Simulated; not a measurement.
# LiBr: what the settings do to the optical spectrum

Settings are changed, step by step, from a base run on LiBr.

Calculated with an electronic-structure code; DFT, PBE, plane-wave PAW, default files, scalar-relativistic, independent-particle optical response without local fields.

**1. The starting structure**

The structure is cubic, space group Fm-3m (No. 225). Conventional cell: a = 5.501 Å, b = 5.501 Å, c = 5.501 Å, α = 90.00°, β = 90.00°, γ = 90.00°. Nearest to Br lie 6 Li at 2.75 Å. Nearest to Li lie 6 Br at 2.75 Å. Farther neighbours and most contacts between anions are not listed.

**2. Spectrum**

With the density converged, the vertical transitions are summed over the zone.

The input, input.yaml:

```yaml
crystal:
  lattice:
    - [0.0, 2.75065, 2.75065]
    - [2.75065, 0.0, 2.75065]
    - [2.75065, 2.75065, 0.0]
  atoms:
    - { symbol: Br, position: [0.5, 0.5, 0.5] }
    - { symbol: Li, position: [0.0, 0.0, 0.0] }
kpoints:
  mp_grid: { grid: [7, 7, 7] }
scf:
  occupations: { method: fixed }
hamiltonian:
  xc: pbe
  pseudopotentials: { kind: paw }
output:
  optics:
    e_range: [0, 22]
    de: 0.05
    sigma: 0.15
    nscf_kmesh: { grid: [12, 12, 12] }
    bands: { spectra_wanted_up_to: 22 }
```

Launch:

```bash
dft run input.yaml --threads 4 --pin off --max-ram 8192MiB --backend cpu --events-out ev --progress --plain --runs-dir out
```

Numbers of over 12 decimals in the logs are rounded to 6 here.

What it wrote:

```text
[...]
Crystal: 2 atoms, lattice volume = 41.623 Å³
Basis set: ecut = 420 eV, 869 PW (Γ)
Bands: 9, of which v1, the nominal top of the filled ones, is band 5 counted from 1 (4 counted from 0)
[...]
Space group: Fm-3m (ITA 225), of the structure as read, at distance tolerance 3.5e-5 Å
k-points: 20 of 343
[...]
preconditioner: auto → none  [insulator: Δε(μ)=4.935 eV  Ē_g=12.921 eV  n_scr=8 (ndim 8)  ℏωp=16.3 eV  f_vac=0.000  ε∞_Penn≈2.6]
[...]
SCF 1 converged in 6 iterations: F = -2990.959305 eV  dr2 = 8.88e-13
[...]
SCF converged after 6 iterations
Free energy (F): -2990.959305 eV
[...]
Fermi energy:    2.039761 eV
[...]
(head of the table of spectra)
# eps_inf(xx yy zz) = 3.734710 3.734710 3.734710
# eps_inf_bands = all
# eps_inf_summed_bands(xx yy zz) = 3.728287 3.728287 3.728287
# eps_inf_completed(xx yy zz) = 3.734710 3.734710 3.734710
# k_sum = mesh_cells
# eps2_relative_error = 0.0005
# eps_inf_relative_error = 0.0038
# f_sum_n_eff(xx yy zz) = 8.584677 8.584677 8.584677 of n_electrons = 10.000000
# f_sum_n_eff_momentum_only(xx yy zz) = 8.244062 8.244062 8.244062
# n_bands = 28
# n_bands_set_by = photon_energy
# valid_up_to_ev = 33.066529
# evaluated_top_ev = 83.750000
# all_electron_strengths = true
# band_completion = completed
# lanczos_steps = 5
# wanted_up_to_ev = 22.000000
# change_inside_cells = 0.0001 (estimated)
```

Elapsed: 3.6 s, on 4 threads of Intel Xeon Platinum 8488C (Sapphire Rapids), shared host; peak memory 0.62 GiB.

Numbers from this step:

- electronic dielectric constant ε∞, mean over x, y and z (by symmetry where fewer were run): 3.735
- absorption onset, first axis (α over 10⁴ cm⁻¹, or the direct gap if that lies higher): 4.938 eV
- main peak of Im epsilon, first axis: 7.587 eV
- least direct gap on the mesh: 4.938 eV
- bands summed: 28
- spectra valid up to: 33.07 eV
- program's estimate of the k-sum error in Im epsilon: 0.05 %
- electrons in the f-sum: 8.585

The Im ε, any direction has structure finer than the step of the table below, so its rows give means over 1 eV, whole bins alone (the curve runs from 0 to 22 eV). Peaks (eV: height): 7.6: 10.2, 8.6: 8.29.

Im ε, any direction against photon energy; means over each step:

```csv
photon energy (eV),"Im ε, any direction"
4,0
5,0.281
6,3.03
7,5.48
8,6.33
9,7.67
10,4.88
11,3.08
12,1.64
13,0.818
14,0.704
15,0.667
16,0.661
17,0.623
18,0.608
19,0.641
20,0.407
21,0.228
```

**3. Sum at the mesh points, 11×11×11**

Without k·p interpolation the sum runs over the mesh points alone, as most programs do it; it is cheaper and noisier.

input.yaml: that of step 2 with these lines changed.

```diff
@@ -20,3 +20,4 @@
     sigma: 0.15
-    nscf_kmesh: { grid: [12, 12, 12] }
+    nscf_kmesh: { grid: [11, 11, 11] }
+    kdotp_interpolation: "off"
     bands: { spectra_wanted_up_to: 22 }
```

What it wrote:

```text
[...]
Crystal: 2 atoms, lattice volume = 41.623 Å³
Basis set: ecut = 420 eV, 869 PW (Γ)
Bands: 9, of which v1, the nominal top of the filled ones, is band 5 counted from 1 (4 counted from 0)
[...]
k-points: 20 of 343
[...]
SCF 1 converged in 6 iterations: F = -2990.959305 eV  dr2 = 8.88e-13
[...]
SCF converged after 6 iterations
Free energy (F): -2990.959305 eV
[...]
Fermi energy:    2.039761 eV
[...]
(head of the table of spectra)
# eps_inf(xx yy zz) = 3.734659 3.734659 3.734659
# eps_inf_bands = all
# eps_inf_summed_bands(xx yy zz) = 3.727195 3.727195 3.727195
# eps_inf_completed(xx yy zz) = 3.734659 3.734659 3.734659
# k_sum = mesh_points (output.optics.kdotp_interpolation: off)
# eps_inf_relative_error = 0.0047
# f_sum_n_eff(xx yy zz) = 8.503663 8.503663 8.503663 of n_electrons = 10.000000
# f_sum_n_eff_momentum_only(xx yy zz) = 8.187103 8.187103 8.187103
# n_bands = 26
# n_bands_set_by = photon_energy
# valid_up_to_ev = 31.046386
# evaluated_top_ev = 81.550000
# all_electron_strengths = true
# band_completion = completed
# lanczos_steps = 5
# wanted_up_to_ev = 22.000000
```

Elapsed: 1.8 s, on 4 threads; peak memory 0.36 GiB; 5.3 s of CPU time.

Read-outs, printed or worked out from the files:

```
bands summed           : 26
spectra valid up to    : 31.05 eV
electrons in the f-sum : 8.504
```

The sum runs over mesh points 0.18 Å⁻¹ apart with no interpolation, so peaks are partly noise of the mesh and static values carry its error.

The Im ε has structure finer than the step of the table below, so its rows give means over 0.5 eV, whole bins alone (the curve runs from 0 to 22 eV). Peaks (eV: height): base run 7.60: 10.2, 8.60: 8.29; sum at the mesh points, 11×11×11 6.55: 5.67, 7.05: 7.61, 7.75: 11.0, 8.80: 9.56.

The runs together. Im ε against photon energy; means over each step:

```csv
photon energy (eV),base run,"sum at the mesh points, 11×11×11"
4.0,0,0
4.5,6.0e-4,0.00295
5.0,0.234,0.216
5.5,0.782,0.826
6.0,3.15,2.96
6.5,4.79,5.01
7.0,4.88,5.15
7.5,8.60,8.02
8.0,4.82,5.08
8.5,7.07,6.85
9.0,7.75,8.06
9.5,6.41,6.30
10.0,4.54,4.64
10.5,4.35,4.19
11.0,2.98,3.09
11.5,2.11,2.11
12.0,1.75,1.71
12.5,1.03,1.05
13.0,0.792,0.765
13.5,0.731,0.836
14.0,0.718,0.576
14.5,0.654,0.722
15.0,0.671,0.741
15.5,0.679,0.570
16.0,0.654,0.683
16.5,0.646,0.641
17.0,0.624,0.692
17.5,0.599,0.542
18.0,0.604,0.533
18.5,0.653,0.775
19.0,0.643,0.606
19.5,0.557,0.583
20.0,0.397,0.327
20.5,0.280,0.315
21.0,0.235,0.248
21.5,0.192,0.199
```

ε∞ stays at 3.73 and the least direct gap stays at 4.94 eV, in 50 % of the base run's time.

**4. Norm-conserving files**

Norm-conserving potentials need a higher cutoff and treat the core region otherwise than PAW, so they check the potentials.

This step: DFT, PBE, plane waves, norm-conserving files, scalar-relativistic, independent-particle optical response without local fields.

input.yaml, the sections that differ from step 3:

```yaml
hamiltonian:
  xc: pbe
  pseudopotentials: { kind: nc }
output:
  optics:
    e_range: [0, 22]
    de: 0.05
    sigma: 0.15
    nscf_kmesh: { grid: [12, 12, 12] }
    bands: { spectra_wanted_up_to: 22 }
# crystal, kpoints, scf: as in step 3
```

What it wrote:

```text
[...]
Crystal: 2 atoms, lattice volume = 41.623 Å³
Basis set: ecut = 1034.032677 eV, 3143 PW (Γ)
Bands: 9, of which v1, the nominal top of the filled ones, is band 5 counted from 1 (4 counted from 0)
[...]
k-points: 20 of 343
[...]
SCF 1 converged in 6 iterations: F = -732.879408 eV  dr2 = 9.92e-9
[...]
SCF converged after 6 iterations
Free energy (F): -732.879408 eV
[...]
Fermi energy:    2.008924 eV
[...]
(head of the table of spectra)
# eps_inf(xx yy zz) = 3.750408 3.750408 3.750408
# eps_inf_bands = all
# eps_inf_summed_bands(xx yy zz) = 3.744008 3.744008 3.744008
# eps_inf_completed(xx yy zz) = 3.750408 3.750408 3.750408
# k_sum = mesh_cells
# eps2_relative_error = 0.0005
# eps_inf_relative_error = 0.0038
# f_sum_n_eff(xx yy zz) = 8.751454 8.751454 8.751454 of n_electrons = 10.000000
# f_sum_n_eff_momentum_only(xx yy zz) = 8.342104 8.342104 8.342104
# n_bands = 28
# n_bands_set_by = photon_energy
# valid_up_to_ev = 33.080660
# evaluated_top_ev = 83.750000
# band_completion = completed
# lanczos_steps = 7
# wanted_up_to_ev = 22.000000
# change_inside_cells = 0.0001 (estimated)
```

Run time: 7 s. Hardware: 4 threads; peak memory 0.77 GiB.

Numbers from this step:

- electronic dielectric constant ε∞, mean over x, y and z (by symmetry where fewer were run): 3.750
- absorption onset, first axis (α over 10⁴ cm⁻¹, or the direct gap if that lies higher): 4.937 eV
- main peak of Im epsilon, first axis: 7.588 eV
- least direct gap on the mesh: 4.937 eV
- bands summed: 28
- spectra valid up to: 33.08 eV
- electrons in the f-sum: 8.751

The Im ε has structure finer than the step of the table below, so its rows give means over 1 eV, whole bins alone (the curve runs from 0 to 22 eV). Peaks (eV: height): base run 7.6: 10.2, 8.6: 8.29; norm-conserving files 7.6: 10.2, 8.6: 8.34.

The runs together. Im ε against photon energy; means over each step:

```csv
photon energy (eV),base run,norm-conserving files
4,0,0
5,0.281,0.281
6,3.03,3.02
7,5.48,5.47
8,6.33,6.34
9,7.67,7.73
10,4.88,4.93
11,3.08,3.11
12,1.64,1.66
13,0.818,0.829
14,0.704,0.716
15,0.667,0.679
16,0.661,0.675
17,0.623,0.639
18,0.608,0.626
19,0.641,0.660
20,0.407,0.419
21,0.228,0.235
```

ε∞ goes from 3.73 to 3.75, the least direct gap stays at 4.94 eV, the onset stays at 4.94 eV and the main peak stays at 7.59 eV, at 2.0 times the base run's time.

**5. All-electron LAPW**

An all-electron basis checks the pseudopotential approximation; it sums at mesh points, without interpolation.

This step: DFT, PBE, all-electron LAPW, scalar-relativistic, independent-particle optical response without local fields.

input.yaml: that of step 4 with these lines changed.

```diff
@@ -14,3 +14,3 @@
   xc: pbe
-  pseudopotentials: { kind: nc }
+  pseudopotentials: { kind: all_electron, lapw: {} }
 output:
```

What it wrote:

```text
[...]
Crystal: 2 atoms, lattice volume = 41.623 Å³
Basis set: ecut = 171.319181 eV, 181 PW (Γ), exchange–correlation at level 2
Bands: 18, of which v1, the nominal top of the filled ones, is band 14 counted from 1 (13 counted from 0)
[...]
k-points: 20 of 343
[...]
SCF 1 converged in 8 iterations: F = -71132.931592 eV  dr2 = 6.84e-13
[...]
SCF converged after 8 iterations
Free energy (F): -71132.931592 eV
[...]
Fermi energy:    3.507325 eV
[...]
(head of the table of spectra)
# eps_inf(xx yy zz) = 3.732448 3.732448 3.732448
# eps_inf_bands = summed_not_served
# eps_inf_summed_bands(xx yy zz) = 3.732448 3.732448 3.732448
# eps_inf_relative_error = 0.0038
# f_sum_n_eff(xx yy zz) = 9.771626 9.771626 9.771626 of n_electrons = 28.000000
# n_bands = 44
# n_bands_set_by = photon_energy
# valid_up_to_ev = 40.429370
# evaluated_top_ev = 276.550000
```

Wall time 5.7 s (4 threads); peak memory 0.36 GiB.

Read-outs, printed or worked out from the files:

```
electronic dielectric constant ε∞, mean over x, y and z (by symmetry where fewer were run) : 3.732
least direct gap on the mesh                                                               : 4.936 eV
bands summed                                                                               : 44
spectra valid up to                                                                        : 40.43 eV
electrons in the f-sum                                                                     : 9.772
```

The sum runs over mesh points 0.16 Å⁻¹ apart with no interpolation, so peaks are partly noise of the mesh and static values carry its error.

The Im ε has structure finer than the step of the table below, so its rows give means over 1 eV, whole bins alone (the curve runs from 0 to 22 eV). Peaks (eV: height): base run 7.6: 10.2, 8.6: 8.29; all-electron LAPW 6.4: 6.09, 6.9: 6.78, 7.5: 10.7, 8.7: 9.82, 9.4: 8.20, 10.6: 5.27.

The runs together. The Im ε by photon energy; means over each step:

```csv
photon energy (eV),base run,all-electron LAPW
4,0,0
5,0.281,0.285
6,3.03,3.10
7,5.48,5.30
8,6.33,6.23
9,7.67,7.83
10,4.88,4.80
11,3.08,3.16
12,1.64,1.66
13,0.818,0.824
14,0.704,0.722
15,0.667,0.612
16,0.661,0.696
17,0.623,0.572
18,0.608,0.648
19,0.641,0.639
20,0.407,0.428
21,0.228,0.212
```

ε∞ stays at 3.73 and the least direct gap stays at 4.94 eV, at 1.6 times the base run's time. This run lacks the estimate for the higher bands; the summed bands alone gave 3.73 in the other. Part of this change is the error of a sum at mesh points without interpolation, not the method.

**6. Runs side by side**

Times are for 4 threads of Intel Xeon Platinum 8488C (Sapphire Rapids), shared host. The series side by side:

```csv
no.,run,"electronic dielectric constant ε∞, mean over x, y and z (by symmetry where fewer were run)",least direct gap on the mesh (eV),time,memory (GiB)
1,spectrum,3.735,4.938,3.6 s,0.62
2,"sum at the mesh points, 11×11×11 (k not converged)",3.735,4.938,1.8 s,0.36
3,norm-conserving files,3.750,4.937,7 s,0.77
4,all-electron LAPW (k not converged),3.732,4.936,5.7 s,0.36
```

**7. What came out**

* electronic dielectric constant ε∞, mean over x, y and z (by symmetry where fewer were run) (independent particles): 3.73
* absorption onset, first axis (α over 10⁴ cm⁻¹, or the direct gap if that lies higher): 4.94 eV
* main peak of Im epsilon, first axis: 7.59 eV

In words: ε∞ changes by under 1 % in “norm-conserving files”, “all-electron LAPW” and “sum at the mesh points, 11×11×11”. Absorption passes 10⁴ cm⁻¹ from the direct gap on, 4.94 eV, in the ultraviolet, so the visible is passed. Excitons and phonon-assisted transitions are missing, and so are local fields; PBE gaps are as a rule too small, which pulls the onset down and ε∞ up. In the base run ε includes the program's bounded estimate of what the bands above those summed add.

[Logs are printed without paths, hosts, clocks, repeated set-up lines and the standing remarks that a program may print on its own settings, such as how far it seeks lower states.]

[Hosts, paths, dates, database ids (printed as entryN), source tags and the programs' standing remarks are cut or masked in the printed files.]
